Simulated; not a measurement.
**Collinear magnetic orders of Mn3ZnC**

A self-consistent run ends on one state, which hangs on the start. Several orders of Mn3ZnC are therefore started and their energies compared.

Method: PBEsol; plane-wave spin-polarised DFT, collinear, default PAW files, self-consistent single point.

Report form: the programs' logs are mostly left out.

## 1. Set-up

It takes space group Pm-3m (No. 221, cubic). The conventional cell has a = 3.876 Å, b = 3.876 Å, c = 3.876 Å, α = 90.00°, β = 90.00°, γ = 90.00°. Nearest to Mn lie 2 C at 1.94 Å and 4 Zn at 2.74 Å and 8 Mn at 2.74 Å. Nearest to Zn lie 12 Mn at 2.74 Å. Nearest to C lie 6 Mn at 1.94 Å. Farther neighbours are not listed.

## 2. Order 1, typed as ferro +++

The density is converged from the given moments; the state reached depends on that start.

All moments start parallel, the simplest order.

Input file input.yaml:

```yaml
crystal:
  lattice:
    - [3.875537, 0.0, 0.0]
    - [0.0, 3.875537, 0.0]
    - [0.0, 0.0, 3.875537]
  atoms:
    - { symbol: Mn, position: [0.0, 0.5, 0.5], spin: 3.5 }
    - { symbol: Mn, position: [0.5, 0.5, 0.0], spin: 3.5 }
    - { symbol: Mn, position: [0.5, 0.0, 0.5], spin: 3.5 }
    - { symbol: Zn, position: [0.0, 0.0, 0.0] }
    - { symbol: C, position: [0.5, 0.5, 0.5] }
magnetization:
  spin_polarized: true
kpoints:
  mp_grid: { grid: [10, 10, 10] }
hamiltonian:
  xc: pbesol
scf:
  occupations: { method: fermi_dirac, width: 0.1 }
  lower_state_search: "off"
checkpoint:
  write: ground.run
  compress: false
  write_wavefunctions: false
  write_every: 100000
```

Command:

```sh
$ dft run input.yaml --threads 4 --pin off --max-ram 8192MiB --backend cpu --events-out ev --progress --plain --runs-dir out
```

Elapsed: 6.8 s, on 4 threads of Arm Neoverse V1, shared host; peak memory 0.5 GiB.

Site moment by atom:

| atom | site moment (μB) |
| --- | --- |
| Mn1 | 2.02 |
| Mn2 | 2.02 |
| Mn3 | 2.02 |
| Zn4 | -0.07 |
| C5 | -0.16 |

The run ends ferromagnetic, with moments up to 2.02 μB.

## 3. Run 2 (ferri ++−)

Opposed moments come next; the k mesh has the same density, so that energies compare.

input.yaml: that of step 2 with these lines changed.

```diff
@@ -8,3 +8,3 @@
     - { symbol: Mn, position: [0.5, 0.5, 0.0], spin: 3.5 }
-    - { symbol: Mn, position: [0.5, 0.0, 0.5], spin: 3.5 }
+    - { symbol: Mn, position: [0.5, 0.0, 0.5], spin: -3.5 }
     - { symbol: Zn, position: [0.0, 0.0, 0.0] }
@@ -25 +25,6 @@
   write_every: 100000
+output:
+  write_density: true
+  write_potential: true
+  elf: true
+  volumetric_format: npy
```

The job ended after 22 s (4 threads; peak memory 0.71 GiB; 86 s of CPU time).

Site moment by atom:

| atom | site moment (μB) |
| --- | --- |
| Mn1 | 1.50 |
| Mn2 | 1.50 |
| Mn3 | -2.07 |
| Zn4 | -0.02 |
| C5 | -0.03 |

The run ends ferrimagnetic, with moments up to 2.07 μB, 36.8 meV an atom above the first run in free energy.

Spin density in the ac plane at fractional y = 0.500, with atoms of Mn and C within 0.2 Å of it.

Ten even steps from '_' (-0.1 e/Å³) to '@' (3.1 e/Å³), each cell a mean:
```
__________..==**--..________
____________....____________
____________________________
____________________________
::________________________..
**::______________________--
@@==..__________________..**
##--____________________..==
--..______________________..
____________________________
____________________________
______________..____________
__________..--==::__________
__________--##@@**::________
```
Columns run along a (3.9 Å), rows up along c (3.9 Å). Atoms in or near the plane, at fractional coordinates: Mn at (0.00, 0.50), Mn at (0.50, 0.00), C at (0.50, 0.50).

Valence density in the ac plane at fractional y = 0.500, with atoms of Mn and C within 0.2 Å of it. It is the smooth field of the valence electrons, not physical close to the nuclei.

Values in e/Å³, 14 rows by 14 columns, each cell a mean:
```
 0  0  0  0  1  5 14 19 11  3  1  0  0  0
 0  0  0  0  1  2  5  7  4  1  0  0  0  0
 0  0  0  0  0  1  1  2  1  1  0  0  0  0
 1  1  0  0  0  1  1  1  1  0  0  0  0  1
 4  3  1  0  1  1  1  1  1  1  0  1  1  3
16 10  3  1  1  1  2  2  2  1  1  1  4 11
25 15  4  1  1  1  2  2  2  1  1  2  7 19
19 11  3  1  1  1  2  2  2  1  1  1  5 14
 7  4  1  1  1  1  1  1  1  1  1  1  2  5
 1  1  0  0  0  1  1  1  1  1  0  0  1  1
 0  0  0  0  0  1  1  1  1  0  0  0  0  0
 0  0  0  0  0  1  3  4  3  1  0  0  0  0
 0  0  0  0  1  4 11 15 10  3  1  0  0  0
 0  0  0  0  1  7 19 25 16  4  1  0  0  0
```
Columns run along a (3.9 Å), rows up along c (3.9 Å). Atoms in or near the plane, at fractional coordinates: Mn at (0.00, 0.50), Mn at (0.50, 0.00), C at (0.50, 0.50).

ELF in the ac plane at fractional y = 0.500, with atoms of Mn and C within 0.2 Å of it. It is the smooth field of the valence electrons, not physical close to the nuclei.

Values, 14 rows by 14 columns, each cell a mean:
```
0.31 0.31 0.26 0.18 0.25 0.55 0.76 0.83 0.72 0.44 0.20 0.19 0.29 0.31
0.27 0.30 0.30 0.22 0.18 0.34 0.53 0.61 0.49 0.27 0.17 0.25 0.31 0.29
0.18 0.20 0.27 0.30 0.23 0.21 0.27 0.30 0.25 0.20 0.25 0.30 0.25 0.19
0.23 0.19 0.19 0.29 0.40 0.44 0.46 0.46 0.45 0.43 0.38 0.25 0.17 0.20
0.51 0.40 0.22 0.24 0.52 0.70 0.71 0.70 0.71 0.66 0.43 0.20 0.27 0.44
0.79 0.68 0.38 0.25 0.56 0.71 0.50 0.36 0.57 0.71 0.45 0.25 0.49 0.72
0.89 0.79 0.49 0.29 0.57 0.65 0.25 0.06 0.36 0.70 0.46 0.30 0.61 0.83
0.83 0.72 0.42 0.26 0.57 0.69 0.42 0.25 0.50 0.71 0.46 0.27 0.53 0.76
0.62 0.50 0.27 0.24 0.54 0.73 0.69 0.65 0.71 0.70 0.44 0.21 0.34 0.55
0.30 0.23 0.18 0.27 0.45 0.54 0.57 0.57 0.56 0.52 0.40 0.23 0.18 0.25
0.17 0.18 0.25 0.31 0.27 0.24 0.26 0.29 0.25 0.24 0.29 0.30 0.22 0.18
0.24 0.27 0.30 0.25 0.18 0.27 0.42 0.49 0.38 0.22 0.19 0.27 0.30 0.26
0.31 0.31 0.27 0.18 0.23 0.50 0.72 0.79 0.68 0.40 0.19 0.20 0.30 0.31
0.32 0.31 0.24 0.17 0.30 0.62 0.83 0.89 0.79 0.51 0.23 0.18 0.27 0.31
```
Columns run along a (3.9 Å), rows up along c (3.9 Å). Atoms in or near the plane, at fractional coordinates: Mn at (0.00, 0.50), Mn at (0.50, 0.00), C at (0.50, 0.50).

## 4. Start 3: antiferro q=(0,0,1/2) +−+−+−

Wavevectors q are in fractions of the reciprocal vectors of the first cell as typed.

This order needs a doubled cell of 10 atoms.

input.yaml, the sections that differ from step 3:

```yaml
crystal:
  lattice:
    - [3.875537, 0.0, 0.0]
    - [0.0, 3.875537, 0.0]
    - [0.0, 0.0, 7.751074]
  atoms:
    - { symbol: Mn, position: [0.0, 0.5, 0.25], spin: 3.5 }
    - { symbol: Mn, position: [0.0, 0.5, 0.75], spin: -3.5 }
    - { symbol: Mn, position: [0.5, 0.5, 0.0], spin: 3.5 }
    - { symbol: Mn, position: [0.5, 0.5, 0.5], spin: -3.5 }
    - { symbol: Mn, position: [0.5, 0.0, 0.25], spin: 3.5 }
    - { symbol: Mn, position: [0.5, 0.0, 0.75], spin: -3.5 }
    - { symbol: Zn, position: [0.0, 0.0, 0.0] }
    - { symbol: Zn, position: [0.0, 0.0, 0.5] }
    - { symbol: C, position: [0.5, 0.5, 0.25] }
    - { symbol: C, position: [0.5, 0.5, 0.75] }
kpoints:
  mp_grid: { grid: [10, 10, 5] }
# magnetization, hamiltonian, scf, checkpoint: as in step 3
# output: removed
```

Wall time 34 s (4 threads); peak memory 0.99 GiB.

Site moment by atom:

| atom | site moment (μB) |
| --- | --- |
| Mn1 | 1.83 |
| Mn2 | -1.83 |
| Mn3 | 1.81 |
| Mn4 | -1.81 |
| Mn5 | 1.83 |
| Mn6 | -1.83 |
| Zn7 | -0.02 |
| Zn8 | 0.02 |
| C9 | -0.08 |
| C10 | 0.08 |

The run ends antiferromagnetic, with moments up to 1.83 μB, 24.9 meV an atom above the first run in free energy.

## 5. Start 4: antiferro q=(1/2,1/2,1/2) +−+−+−

The cell is doubled to 10 atoms to hold this order.

This run holds the same structure in another cell (a 3.876 → 7.751 Å, b 3.876 → 5.481 Å, c 7.751 → 5.481 Å, α 90.0 → 60.0°, β 90.0 → 45.0°, γ 90.0 → 45.0°).

input.yaml, the sections that differ from step 4:

```yaml
crystal:
  lattice:
    - [7.751074, 0.0, 0.0]
    - [3.875537, 3.875537, 0.0]
    - [3.875537, 0.0, 3.875537]
  atoms:
    - { symbol: Mn, position: [0.5, 0.5, 0.5], spin: 3.5 }
    - { symbol: Mn, position: [0.0, 0.5, 0.5], spin: -3.5 }
    - { symbol: Mn, position: [0.0, 0.5, 0.0], spin: 3.5 }
    - { symbol: Mn, position: [0.5, 0.5, 0.0], spin: -3.5 }
    - { symbol: Mn, position: [0.0, 0.0, 0.5], spin: 3.5 }
    - { symbol: Mn, position: [0.5, 0.0, 0.5], spin: -3.5 }
    - { symbol: Zn, position: [0.0, 0.0, 0.0] }
    - { symbol: Zn, position: [0.5, 0.0, 0.0] }
    - { symbol: C, position: [0.75, 0.5, 0.5] }
    - { symbol: C, position: [0.25, 0.5, 0.5] }
kpoints:
  mp_grid: { grid: [5, 10, 10] }
# magnetization, hamiltonian, scf, checkpoint: as in step 4
```

Wall time 13 s (4 threads); peak memory 1 GiB; 52 s of CPU time.

The run ends antiferromagnetic, with moments up to 1.66 μB, 27.0 meV an atom above the first run in free energy.

## 6. Order 5, typed as antiferro q=(0,0,1/2) +−+−−+

This order needs a doubled cell of 10 atoms.

input.yaml, the sections that differ from step 5:

```yaml
crystal:
  lattice:
    - [3.875537, 0.0, 0.0]
    - [0.0, 3.875537, 0.0]
    - [0.0, 0.0, 7.751074]
  atoms:
    - { symbol: Mn, position: [0.0, 0.5, 0.25], spin: 3.5 }
    - { symbol: Mn, position: [0.0, 0.5, 0.75], spin: -3.5 }
    - { symbol: Mn, position: [0.5, 0.5, 0.0], spin: 3.5 }
    - { symbol: Mn, position: [0.5, 0.5, 0.5], spin: -3.5 }
    - { symbol: Mn, position: [0.5, 0.0, 0.25], spin: -3.5 }
    - { symbol: Mn, position: [0.5, 0.0, 0.75], spin: 3.5 }
    - { symbol: Zn, position: [0.0, 0.0, 0.0] }
    - { symbol: Zn, position: [0.0, 0.0, 0.5] }
    - { symbol: C, position: [0.5, 0.5, 0.25] }
    - { symbol: C, position: [0.5, 0.5, 0.75] }
kpoints:
  mp_grid: { grid: [10, 10, 5] }
# magnetization, hamiltonian, scf, checkpoint: as in step 5
```

Wall time 31 s (4 threads); peak memory 1 GiB.

The run ends antiferromagnetic, with moments up to 2.03 μB, 23.1 meV an atom above the first run in free energy.

## 7. Order 6, typed as antiferro q=(0,1/2,1/2) +−+−+−

This order needs a doubled cell of 10 atoms.

This run holds the same structure in another cell (b 3.876 → 7.751 Å, c 7.751 → 5.481 Å, α 90.0 → 45.0°).

input.yaml, the sections that differ from step 6:

```yaml
crystal:
  lattice:
    - [3.875537, 0.0, 0.0]
    - [0.0, 7.751074, 0.0]
    - [0.0, 3.875537, 3.875537]
  atoms:
    - { symbol: Mn, position: [0.0, 0.0, 0.5], spin: 3.5 }
    - { symbol: Mn, position: [0.0, 0.5, 0.5], spin: -3.5 }
    - { symbol: Mn, position: [0.5, 0.25, 0.0], spin: 3.5 }
    - { symbol: Mn, position: [0.5, 0.75, 0.0], spin: -3.5 }
    - { symbol: Mn, position: [0.5, 0.75, 0.5], spin: 3.5 }
    - { symbol: Mn, position: [0.5, 0.25, 0.5], spin: -3.5 }
    - { symbol: Zn, position: [0.0, 0.0, 0.0] }
    - { symbol: Zn, position: [0.0, 0.5, 0.0] }
    - { symbol: C, position: [0.5, 0.0, 0.5] }
    - { symbol: C, position: [0.5, 0.5, 0.5] }
kpoints:
  mp_grid: { grid: [10, 5, 10] }
# magnetization, hamiltonian, scf, checkpoint: as in step 6
```

Elapsed: 58 s, on 4 threads; peak memory 1.4 GiB.

The run ends antiferromagnetic, with moments up to 2.16 μB, 22.3 meV an atom above the first run in free energy.

## 8. Ranking

Lowest of the starts tried; no proof of the ground state. Ranking, by row:

| typed order | final state | order kept | energy over the lowest (meV an atom) | energy (meV a magnetic atom) | largest moment (μB) | net moment (μB a cell) | atoms |
| --- | --- | --- | --- | --- | --- | --- | --- |
| ferro +++ | ferromagnetic | yes | 0 | 0 | 2.021 | 6.746 | 5 |
| antiferro q=(0,1/2,1/2) +-+-+- | antiferromagnetic | yes | 22.31 | 37.18 | 2.164 | 0 | 10 |
| antiferro q=(0,0,1/2) +-+--+ | antiferromagnetic | yes | 23.06 | 38.43 | 2.03 | 0 | 10 |
| antiferro q=(0,0,1/2) +-+-+- | antiferromagnetic | yes | 24.92 | 41.53 | 1.831 | 0 | 10 |
| antiferro q=(1/2,1/2,1/2) +-+-+- | antiferromagnetic | yes | 27.03 | 45.04 | 1.662 | 0 | 10 |
| ferri ++- | ferrimagnetic | yes | 36.77 | 61.28 | 2.071 | 0.996 | 5 |

## 9. Check by the couplings

Couplings from a run on the lowest state (constrained moments), the nearest shells, then any above a tenth of the largest J:

| pair | distance (Å) | mean J (meV) | range within the shell (meV) |
| --- | --- | --- | --- |
| Mn–Mn | 2.74 | -5.63 | 0 |
| Mn–Mn | 3.88 | -8.82 | 6.2 |
| Mn–Mn | 4.75 | 4.14 | 0 |
| Mn–Mn | 5.48 | 2.03 | 5.4 |
| Mn–Mn | 6.13 | 0.980 | 0 |
| Mn–Mn | 6.71 | -0.0369 | 0 |
| Mn–Mn | 7.25 | -0.196 | 0 |
| Mn–Mn | 7.75 | 0.278 | 1.3 |

With E = −Σ J e·e over ordered pairs, summed pair by pair out to 8.22 Å, the orders cost (meV a magnetic atom):

| typed order | self-consistent | from the couplings |
| --- | --- | --- |
| ferro +++ | 0.0 | 0.0 |
| antiferro q=(0,1/2,1/2) +-+-+- | 37.2 | -9.5 |
| antiferro q=(0,0,1/2) +-+--+ | 38.4 | -5.3 |
| antiferro q=(0,0,1/2) +-+-+- | 41.5 | 55.5 |
| antiferro q=(1/2,1/2,1/2) +-+-+- | 45.0 | -77.8 |
| ferri ++- | 61.3 | 38.1 |

## 10. Results

- lowest state found: ferromagnetic (typed ferro +++)
- largest site moment in that state: 2.02 μB
- net moment a cell in that state: 6.75 μB
- next state: antiferromagnetic, 37.2 meV a magnetic atom higher

Of the runs that finished, the ferromagnetic state from the start «ferro +++» lies lowest, with moments up to 2.02 μB, 37 meV a magnetic atom below the next, an antiferromagnetic state. A coupling run on the lowest state with moments reads a negative rotation (-248 meV a cell at q = (-0.50, -0.50, -0.50) of its cell, a point of a coarse mesh), so another order, collinear or not, may lie lower; for orders in the ranking the self-consistent energies outweigh this reading. The couplings rank the orders otherwise than the self-consistent runs; why was not tested.

To bear in mind: Only free energies at a smearing of 0.1 eV are compared; with states at the Fermi level the differences shift at zero width. Only 6 distinct collinear end states were compared; further patterns, canted and longer-period orders are not in the ranking. The cell is a computed entry of a database, at its computed volume; whether it is the phase that this substance takes at low temperature was not checked, so the results belong to this structure alone. The program's own search for lower states was off in the run that this rests on.

[Logs and program files are shortened in this print: banners, set-up blocks, solver, clock and traceback lines can be left out without a mark of their own.]

[Logs are printed without paths, hosts, clocks, repeated set-up lines and the standing remarks that a program may print on its own settings, such as how far it seeks lower states.]

[Hosts, paths, dates, database ids (printed as entryN), source tags and the programs' standing remarks are cut or masked in the printed files.]

[Where a cell is said to come from a database of computed structures, the database is the Materials Project.]
